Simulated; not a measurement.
# H_F (+1) in a 40-atom cell of KZnF3 (Pm-3m), part 2 of 2

Aim: the structure, spin and electronic states of H_F in KZnF3 (Pm-3m) with charge +1. The model is a cell of 40 host atoms with 1 F taken out and 1 H put in.

Plane-wave PAW DFT, PBE; relaxation and single points of a defect supercell at fixed charge in a uniform background.

So far: The starting structure; Geometry, PBE.

**3. Single point on the relaxed structure**

Level of this step: plane-wave PAW DFT, PBE; single point of a charged defect supercell on the structure relaxed with PBE.

This run also reports how far each state near the gap is spread, and the spin density at the nuclei.

Contents of qp1_M1.point/input.yaml:

```yaml
crystal:
  checkpoint: "../qp1_M1.relax.run"
  host: checkpoint
total_charge: 1
basis:
  ecutwfc: 420
  xc_grid: 2
hamiltonian:
  xc: pbe
kpoints:
  mp_grid: { grid: [1, 1, 1], shift: [0.25, 0.25, 0.25] }
magnetization:
  spin_polarized: true
  initial_magnetization: 1
  spin_locking: { lock_magnetization: hard }
scf:
  occupations: { method: fixed }
  max_iter: 80
output:
  forces: true
  eigenvalues: true
  charged_corrections:
    epsilon: 2.38
    static_epsilon: 10.61
    defect_position: [0.25, 0.5, 0.25]
  eigenstates: { localisation: true }
  populations: true
  efg: {}
checkpoint:
  read: "../qp1_M1.relax.run"
  write: "../qp1_M1.point.run"
  compress: false
  write_wavefunctions: false
  write_every: 100000
```

Started as:

```bash
dft run input.yaml --threads 2 --pin off --max-ram 3768MiB --backend cpu --events-out ev --progress --plain --runs-dir out
```

Numbers of over 12 decimals in the logs are rounded to 6 here.

Output:

```text
[...]
crystal.checkpoint: the structure is that of <dir>, a `relax` run, at its step 12: its result, under pbe at a charge of 1 e; 40 atoms read, 0 with a starting moment; crystal.structure_sha256 for this input is
[...]
Crystal: 40 atoms, lattice volume = 562.551 Å³
Basis set: ecut = 420 eV, 11067 PW (Γ), exchange–correlation on 120×120×120 points (8 copies of the dense FFT grid, shifted against one another)
Bands: 205, of which v1, the nominal top of the filled ones, is band 165 counted from 1 (164 counted from 0)
Symmetry: 1 space group operations
[...]
k-points: 1
[...]
Stability of the state it starts from, as read at its close in the collinear treatment: not read negative (Ritz values of 1 − χ₀K, real part plus size of imaginary part, from 1.0 to 1.1, by its mixing steps under no symmetry); [...]
Starting moments: Σ|m| = 1 μB on 40 of 40 sites; this step starts from the density that it was given
[...]
SCF iter   1: F=—  HF=-57500.411860 eV  |F-HF|=—  |Δ(HF+E_count)|=         —  Δρ=1.30e-6 (↑1.17e-6 ↓1.30e-6)  dr2=2.07e-8  dr2_m=1.86e-10  M=1.000 μB ∫|m|=1.047 μB  β_m=0.30  ethr=2.00e-11  ⟨swp⟩=3.5  Hψ=1015  notcnv=0
[...]
SCF iter   2: F=-57500.411860 eV  HF=-57500.411860 eV  |F-HF|=1.34e-9  |Δ(HF+E_count)|=   7.17e-9  Δρ=4.00e-7 (↑3.97e-7 ↓4.00e-7)  dr2=3.37e-9  dr2_m=8.63e-11  M=1.000 μB ∫|m|=1.047 μB  ethr=6.31e-12  ⟨swp⟩=3.0  Hψ=946  notcnv=0
SCF 1 converged in 2 iterations: F = -57500.411860 eV  dr2 = 3.37e-9
[...]
SCF converged after 2 iterations
[...]
Magnetization: 1.0000 μB (165.0000 up, 164.0000 down)
Absolute magnetization: 1.0548 μB (∫|ρ↑−ρ↓|, with the PAW one-centre terms)
[...]
Per-site moments (μB) at R_I (Å): [(8.948411011357284e-6, 1.181520), (0.013186, 0.827407), (0.011935, 0.829964), [... 37 left out ...]
Free energy (F): -57500.411860 eV
[...]
Internal energy: -57500.411860 eV  (E = F + TS)
E sigma→0 (E₀):  -57500.411860 eV
Fermi energy:    3.009898 (↑ 3.004655, ↓ 3.009898) eV
[...]
--- Forces (eV/Å), atoms counted from 1 ---
  atom   1  K     -0.00070731     0.00141010    -0.00068483
  atom   2  Zn     0.00121797     0.00609033     0.00060775
  atom   3  F     -0.00225328     0.00028776    -0.00027482
  [... 1 atom left out ...]
  atom   5  F      0.00042387    -0.00008086    -0.00176769
  [... 4 atoms left out ...]
  atom  10  F      0.00062770    -0.00125659     0.00198870
  [... 1 atom left out ...]
  atom  12  Zn    -0.00365863    -0.01093601    -0.00137480
  atom  13  F     -0.00010500    -0.00092392    -0.00013466
  atom  14  H     -0.00007466     0.00506151     0.00026716
  atom  15  F      0.00030104    -0.00069768    -0.00047222
  [... 4 atoms left out ...]
  atom  20  F      0.00010460    -0.00224049     0.00132685
  [... 2 atoms left out ...]
  atom  23  F      0.00095590    -0.00169316     0.00015061
  [... 17 atoms left out ...]
  max |Σ_I F_I| component: 7.56e-5 eV/Å
--- PAW observables at the nuclei: V_zz in 10²¹ V/m², potentials from the cell's mean, atoms counted from 1 ---
  [... 2 lines on atoms farther from the defect left out ...]
  atom   2  Zn V_zz =    +6.471537   η = 0.0102   by run symmetry: allowed
            electrostatic potential = -3940.621509 V   contact ρ = 166578.349732 e/Å³   contact ρ_s (e/Å³): all electrons -0.136051, valence -0.112905
  atom   3  F  V_zz =   +10.963775   η = 0.1479   by run symmetry: allowed
[...]
atom   5  F  V_zz =   +10.964181   η = 0.1478   by run symmetry: allowed
[...]
atom  10  F  V_zz =   +10.966943   η = 0.1425   by run symmetry: allowed
[...]
atom  12  Zn V_zz =    +4.517188   η = 0.0123   by run symmetry: allowed
[...]
atom  13  F  V_zz =   +11.733390   η = 0.1062   by run symmetry: allowed
[...]
atom  14  H  V_zz =    +0.471072   η = 0.0001   by run symmetry: allowed
[...]
atom  15  F  V_zz =   +11.733024   η = 0.1064   by run symmetry: allowed
[...]
atom  20  F  V_zz =   +11.792251   η = 0.1046   by run symmetry: allowed
[...]
atom  23  F  V_zz =   +10.967960   η = 0.1427   by run symmetry: allowed
[...]
--- Charged-cell corrections in eV (Makov–Payne, q = +1.000 e, ε = 2.380 of the electrons, 10.610 with the ions) ---
[...]
E_corr1          = +1.039750  (monopole, q²α_M/2εL)
  F Makov-Payne    = n/a  (the rows are of the electrons' constant alone; dft place-levels tells what screens the charge)
[...]
--- Band table (eV) ---
[...]
--- Löwdin populations: 40 sites ---
  site symbol       q [e]    m [muB]
     0      K      8.1865     0.0002
     1     Zn     10.4455     0.0107
     2      F      7.7114     0.0117
  [... 1 atom left out ...]
     4      F      7.7114     0.0117
  [... 4 atoms left out ...]
     9      F      7.7125     0.0077
  [... 1 atom left out ...]
    11     Zn     10.4094     0.0771
    12      F      7.6986     0.0470
    13      H      1.1376     0.6170
    14      F      7.6986     0.0470
  [... 4 atoms left out ...]
    19      F      7.6976     0.0508
  [... 2 atoms left out ...]
    22      F      7.7125     0.0077
  [... 17 atoms left out ...]
  spilling = 0.004428 (of n_electrons = 329.000000)
```

Elapsed: 23 s, on 2 threads of Arm Neoverse V2, shared host; peak memory 1.4 GiB; 45 s of CPU time.

From eigenstates.tsv, first k-point; energies on the run's zero. The participation number counts the atoms that a state is spread over, of 40; bands count from 0.

| spin | band | energy (eV) | occupation | participation | largest share on | share |
| --- | --- | --- | --- | --- | --- | --- |
| down | 158 | 2.220 | 1.00 | 25.0 | Zn2 | 0.06 |
| down | 159 | 2.362 | 1.00 | 23.4 | Zn7 | 0.07 |
| down | 160 | 2.831 | 1.00 | 16.9 | Zn12 | 0.09 |
| down | 161 | 2.923 | 1.00 | 15.9 | Zn2 | 0.12 |
| down | 162 | 2.992 | 1.00 | 14.3 | Zn27 | 0.12 |
| down | 163 | 3.010 | 1.00 | 18.2 | Zn22 | 0.07 |
| down | 164 | 4.110 | 0.00 | 3.7 | H14 | 0.49 |
| down | 165 | 7.890 | 0.00 | 27.9 | Zn2 | 0.07 |
| down | 166 | 8.829 | 0.00 | 19.0 | Zn2 | 0.16 |
| down | 167 | 9.239 | 0.00 | 19.6 | Zn7 | 0.10 |
| down | 168 | 9.716 | 0.00 | 21.8 | Zn27 | 0.15 |
| up | 159 | 2.285 | 1.00 | 23.7 | Zn7 | 0.07 |
| up | 160 | 2.770 | 1.00 | 17.1 | Zn17 | 0.09 |
| up | 161 | 2.838 | 1.00 | 9.2 | H14 | 0.26 |
| up | 162 | 2.909 | 1.00 | 14.7 | Zn2 | 0.13 |
| up | 163 | 2.989 | 1.00 | 14.3 | Zn27 | 0.12 |
| up | 164 | 3.005 | 1.00 | 18.1 | Zn22 | 0.07 |
| up | 165 | 7.835 | 0.00 | 28.0 | Zn2 | 0.07 |
| up | 166 | 8.756 | 0.00 | 18.6 | Zn2 | 0.15 |
| up | 167 | 9.223 | 0.00 | 19.8 | Zn7 | 0.10 |
| up | 168 | 9.667 | 0.00 | 22.3 | Zn27 | 0.14 |
| up | 169 | 10.040 | 0.00 | 21.8 | Zn37 | 0.14 |

Under PBE at one point at (¼, ¼, ¼), the highest filled state is spin down, spread over 18 of 40 atoms, and the lowest empty one, 1.10 eV above it, is spin down, spread over 4 of 40 atoms.

Valence electrons by atom (Löwdin), nearest atoms first, with the excess over far atoms of the same element, which can also hold differences between inequivalent host sites (the log counts sites from 0):

| atom | distance from the centre (Å) | electrons | excess |
| --- | --- | --- | --- |
| H14 | 0.35 | 1.138 | - |
| Zn12 | 2.08 | 10.409 | -0.032 |
| Zn2 | 2.19 | 10.446 | 0.004 |
| F3 | 2.79 | 7.711 | -0.006 |
| F5 | 2.79 | 7.711 | -0.006 |
| F23 | 2.80 | 7.713 | -0.005 |
| F10 | 2.80 | 7.713 | -0.005 |
| F13 | 2.83 | 7.699 | -0.019 |

The largest moments in the atoms' spheres: H14 0.38, Zn12 0.10, F20 0.05, F33 0.05, F15 0.05, F13 0.05 μB.

Contact couplings A = (2/3) μ0 ge μB gN μN ρs / (2S h), for each element's most abundant magnetic isotope:

| atom | isotope | distance from the centre (Å) | contact spin density (e/Å³) | A (MHz) |
| --- | --- | --- | --- | --- |
| H14 | 1H | 0.35 | 1.51 | 1000.4 |
| F15 | 19F | 2.83 | 0.135 | 84.2 |
| F13 | 19F | 2.83 | 0.135 | 84.1 |
| F20 | 19F | 2.83 | 0.121 | 75.6 |
| F33 | 19F | 2.83 | 0.121 | 75.3 |
| F23 | 19F | 2.80 | 0.0349 | 21.7 |
| F10 | 19F | 2.80 | 0.0347 | 21.7 |
| F3 | 19F | 2.79 | 0.0230 | 14.4 |
| F5 | 19F | 2.79 | 0.0230 | 14.3 |
| F4 | 19F | 4.06 | 0.0197 | 12.3 |

From the caveats of place-levels on the PBE run of this state at one point at (¼, ¼, ¼), each cut to its opening words:

- charge +1 (1 μB): how wide its charge is, is not read beside other atoms or cores, and a band state would take no correction
- charge +1 (1 μB): its displacements don't fall off away from the defect: farther atoms stand 0.011 Å off the host's places

**4. What came out**

| Property | Result |
| --- | --- |
| charge | +1 |
| total moment | 1.00 μB, locked in the input |
| energy gained in the first finished relaxation of this state as set up | 0.52 eV, from the randomly displaced start |
| largest displacement from the ideal sites | 0.35 Å |
| neighbours of H14 | Zn 1.73, Zn 2.54, F 2.60, F 2.60, F 2.60, F 2.60 Å |
| correction by place-levels, image charge and alignment (PBE) | 0.05 eV |
| move of H14 off its site | 0.35 Å |
| highest filled state at the first k-point | spin down, spread over 18 of 40 atoms |
| lowest empty state at the first k-point | 1.10 eV above it, spin down, spread over 4 of 40 atoms |
| largest moment in an atom's sphere | 0.38 μB on H14 |
| largest contact hyperfine coupling | 1000 MHz (1H, H14) |

**Reading.** At charge +1 the cell relaxes by 0.52 eV from its start (a figure that depends in part on that start) in its first finished relaxation; after the last one (PBE) atoms stand up to 0.35 Å from the ideal sites; at the first k-point the highest filled state is spread over 18 of 40 atoms and the lowest empty one lies 1.10 eV above it. place-levels (PBE) holds charge +1 at 1 μB, and puts (+1/0) at 0.41 eV above the valence top, with a gap of 3.71 eV. The energy fell by 0.521 eV from the randomly displaced start; against the sites as typed, H14 ends farthest off, by 0.35 Å, once the mean shift is taken out. What this leaves open: one k-point off the zone centre stands for the whole zone; the images are only 8.3 Å apart; PBE makes the gap too small and tends to spread out bound carriers.

[Logs are printed without paths, hosts, clocks, repeated set-up lines and the standing remarks that a program may print on its own settings, such as how far it seeks lower states.]

[Hosts, paths, dates, database ids (printed as entryN), source tags and the programs' standing remarks are cut or masked in the printed files.]

[A defect's name tells the site on which it was built; relaxed atoms can leave that site.]

[For some hosts the program warned that the k-mesh of the response run may be too coarse for force constants and the static dielectric constant; such warnings are not shown here.]
